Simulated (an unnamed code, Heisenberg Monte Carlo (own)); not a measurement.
# CaMn2Bi2: checking a spin model with pencil and paper

Task: from a short table of exchange couplings for CaMn2Bi2, derive the molecular field and what follows from it.

Main program and level: unnamed code; PBEsol; plane-wave spin-polarised DFT, collinear, PAW, exchange couplings from one run's states; PAW set soft_1.

**Measured values to reproduce.**

For CaMn2Bi2, trigonal La2O3-type (flux-grown crystal), “Pressure-Induced Large Volume Collapse, Plane-to-Chain, Insulator to Metal Transition in CaMn2Bi2” (2019, arxiv:1907.07203) gives, by resistivity kink: ordering temperature (Neel temperature, low-pressure phase) about 150 K [from resistivity kink in the low-pressure phase; TN rises with pressure].

In doubt: couplings from runs with rigid moments are approximate, which bears on exchange couplings and what follows from them.

### Step 1. The starting structure

It takes space group P-3m1 (No. 164, trigonal). The conventional cell has a = 4.626 Å, b = 4.626 Å, c = 7.729 Å, α = 90.00°, β = 90.00°, γ = 120.00°. Ca has 6 Bi at 3.29 Å nearest. Nearest to Mn lie 4 Bi at 2.86 to 2.87 Å. Nearest to Bi lie 4 Mn at 2.86 to 2.87 Å and 3 Ca at 3.29 Å. Farther neighbours are not listed.

### Step 2. The couplings

input.yaml

```yaml
crystal:
  lattice:
    - [4.6263818529, 0.0, 0.0]
    - [-2.3131909265, 4.0065642123, 0.0]
    - [0.0, 0.0, 7.728792]
  atoms:
    - { symbol: Ca, position: [0.0, 0.0, 0.0] }
    - { symbol: Mn, position: [0.66666667, 0.33333333, 0.620735], spin: 4.1 }
    - { symbol: Mn, position: [0.33333333, 0.66666667, 0.379265], spin: -4.1 }
    - { symbol: Bi, position: [0.66666667, 0.33333333, 0.248809] }
    - { symbol: Bi, position: [0.33333333, 0.66666667, 0.751191] }
magnetization:
  spin_polarized: true
kpoints:
  mp_grid: { grid: [10, 10, 6] }
  band_path:
    path:
      - [0.0, 0.0, 0.0]
      - [0.5, 0.0, 0.0]
      - [0.3333333333, 0.3333333333, 0.0]
      - [0.0, 0.0, 0.0]
      - [0.0, 0.0, 0.5]
      - [0.5, 0.0, 0.5]
      - [0.3333333333, 0.3333333333, 0.5]
    npoints: 11
hamiltonian:
  xc: pbesol
  pseudopotentials: { kind: paw, paw: { folder: soft_1 }, xc_functional: pbe }
scf:
  occupations: { method: fermi_dirac, width: 0.1 }
  lower_state_search: "off"
output:
  write_bands: true
  eigenstates:
    nscf_kmesh: { grid: [10, 10, 6] }
    top_band: c70
    exchange_couplings: { magnetic: [{ species: Mn }] }
checkpoint:
  read: ground.run
```

Command:

```console
$ dft run input.yaml --threads 4 --pin off --max-ram 8192MiB --backend cpu --events-out ev --progress --plain --runs-dir out
```

Numbers of over 12 decimals in the logs are rounded to 6 here.

The program printed:

```text
[...]
k-point 0 ↑: bands = [... 31 lower, 7.6595, 8.6410, 9.2274, 9.2274, 9.7459, 9.8428, 9.8428, 10.4230, ... 8 higher]
  k-point 1 ↑: bands = [... 31 lower, 7.6887, 8.2383, 9.1732, 9.1732, 9.8759, 9.8759, 9.8800, 10.5898, ... 8 higher]
  k-point 2 ↑: bands = [... 31 lower, 7.7514, 7.7514, 9.0671, 9.0671, 9.9441, 9.9441, 10.0532, 10.7020, ... 8 higher]
  k-point 71 ↓: bands = [... 31 lower, 6.5257, 6.8811, 7.7351, 7.8767, 9.6018, 9.6205, 9.9530, 10.1015, ... 8 higher]
[key lines of the parts left out:]
SCF converged after 3 iterations
Magnetization: 0.0000 μB (35.0000 up, 35.0000 down)
Free energy (F): -34019.941590 eV
Fermi energy:    9.125765 eV
```

Elapsed: 19 min, on 4 threads of Arm Neoverse V2, shared host; peak memory 4.2 GiB.

This run about the antiferromagnetic state, at constrained moments, gave the couplings below. The convention is E = −Σ J_ij e_i·e_j over ordered pairs of unit vectors, so every pair counts twice and J > 0 favours parallel moments. The Mn atoms that carry the moments see the same couplings, so one of them stands for all; s is +1 for neighbours whose moment is parallel in this state and −1 for opposed ones.

| distance (Å) | neighbours z | s | J (meV) |
| --- | --- | --- | --- |
| 3.26 | 3 | -1 | -29.2 |
| 4.63 | 6 | +1 | -6.6 |
| 5.66 | 3 | -1 | -1.23 |
| 6.44 | 3 | -1 | -0.293 |
| 7.31 | 6 | -1 | 0.547 |
| 7.73 | 2 | +1 | -0.3 |
| 7.93 | 3 | -1 | -1.55 |
| 8.01 | 6 | +1 | 0.384 |
| 9.01 | 12 | +1 | -0.238 |
| 9.18 | 6 | -1 | -0.228 |

Shells beyond 9.18 Å are left out: from this cut on the running sum stays, over the next shells, within 2.5 % of the sum out to 11.8 Å, so closeness to the program's value is partly built in; the exercise shows the formula.

### Step 3. Mean-field temperature

In mean field each spin sees h = 2 J₀ m along its own direction, with J₀ = Σ z s J (the 2 comes from counting each pair twice). For classical unit spins m = coth x − 1/x with x = h/k_BT, which is x/3 for small x, so order sets in at k_BT = 2 J₀/3.

| distance (Å) | z × s × J | term (meV) | running J₀ (meV) | 2 J₀/3k_B (K) |
| --- | --- | --- | --- | --- |
| 3.26 | 3 × (-1) × (-29.2) | 87.6 | 87.6 | 678 |
| 4.63 | 6 × (+1) × (-6.6) | -39.6 | 48 | 371 |
| 5.66 | 3 × (-1) × (-1.23) | 3.69 | 51.7 | 400 |
| 6.44 | 3 × (-1) × (-0.293) | 0.879 | 52.6 | 407 |
| 7.31 | 6 × (-1) × (0.547) | -3.28 | 49.3 | 381 |
| 7.73 | 2 × (+1) × (-0.3) | -0.6 | 48.7 | 377 |
| 7.93 | 3 × (-1) × (-1.55) | 4.65 | 53.3 | 413 |
| 8.01 | 6 × (+1) × (0.384) | 2.30 | 55.6 | 430 |
| 9.01 | 12 × (+1) × (-0.238) | -2.86 | 52.8 | 408 |
| 9.18 | 6 × (-1) × (-0.228) | 1.37 | 54.2 | 419 |

With k_B = 0.08617 meV/K: T = 2 × 54.15 / (3 × 0.08617) = 419 K. The program, summing all shells, gives 434 K.

### Step 4. Energies of other orders

The energy of a collinear order is −Σ z s J a spin, with the signs s of that order. Summed by program over every pair out to 11.8 Å, against the free energies of self-consistent runs at a smearing of 0.1 eV (meV a magnetic atom, above «antiferro +−»; q in fractions of the reciprocal vectors of the smallest cell):

| typed order | from the couplings | self-consistent | largest moment (μB) |
| --- | --- | --- | --- |
| antiferro q=(0,0,1/2) +−−+ | 7.70 | 7.31 | 4.10 |
| antiferro q=(0,1/2,0) +−+− | 62.0 | 92.8 | 4.10 |
| antiferro q=(0,0,1/2) +−+− | 168 | 209 | 4.13 |
| ferro ++ | 190 | 222 | 4.14 |

### Step 5. Summary of results

```
J₀ from the table                     : 54.2 meV
mean-field temperature by hand        : 419 K
mean-field temperature of the program : 434 K
```

**Reading.** The table gives J₀ = 54.2 meV and a mean-field temperature of 419 K, 3.5 % from the program's value. Summed by distance, the neighbours at 3.26 Å support the order most, with 87.6 meV. The negative terms, 4 of 10, work against the order and lower J₀ by 46.3 meV together. The couplings miss the energies of the other orders by up to 33 %; leaving out the last 1 Å of pairs moves the sums by up to 2.25 meV. Fluctuations lower the estimate: 80.1 K by Tyablikov, 106 K by Monte Carlo (own code), smoothed heat-capacity peak and 113 K by its susceptibility peak, against 434 K in mean field.

Caveats: The temperatures are classical; quantum spins would order higher, so which level comes nearest to experiment can rest on a cancellation. On simple test lattices, Monte Carlo cells of this size put the heat-capacity peak about 5 % under the transition. In sibling runs with other settings (the kind of rotation and strain; 7 of 7 at rigid moments) the mean-field temperature, where this order stays the lowest by its couplings, runs from 387 to 566 K. This exercise is set only for crystals whose listed pairs give the program's mean-field value within 4 %, so that agreement is no test of the method. Temperatures are for classical spins of fixed length. The cell is a computed entry of a database, at its computed volume; whether it is the phase that this substance takes at low temperature was not checked, so the results belong to this structure alone. The program's own search for lower states was off in the run that this rests on.

Computed beside measured:

| quantity | measured | mean field, by hand | Tyablikov | Monte Carlo (own code), smoothed heat-capacity peak | its susceptibility peak |
| --- | --- | --- | --- | --- | --- |
| ordering temperature (K) | 150 | 419 (+179.3 %) | 80 (-46.6 %) | 106 (-29.3 %) | 113 (-24.5 %) |

Measured values from arxiv:1907.07203 (2019).

Verdict: For the ordering temperature, of the levels listed nearest comes its susceptibility peak (-24.5 %) and farthest mean field, by hand (+179.3 %). No cell relaxation is part of this session.

[Logs and program files are shortened in this print: banners, set-up blocks, solver, clock and traceback lines can be left out without a mark of their own.]

[Logs are printed without paths, hosts, clocks, repeated set-up lines and the standing remarks that a program may print on its own settings, such as how far it seeks lower states.]

[Hosts, paths, dates, database ids (printed as entryN), source tags and the programs' standing remarks are cut or masked in the printed files.]

[Where a cell is said to come from a database of computed structures, the database is the Materials Project.]
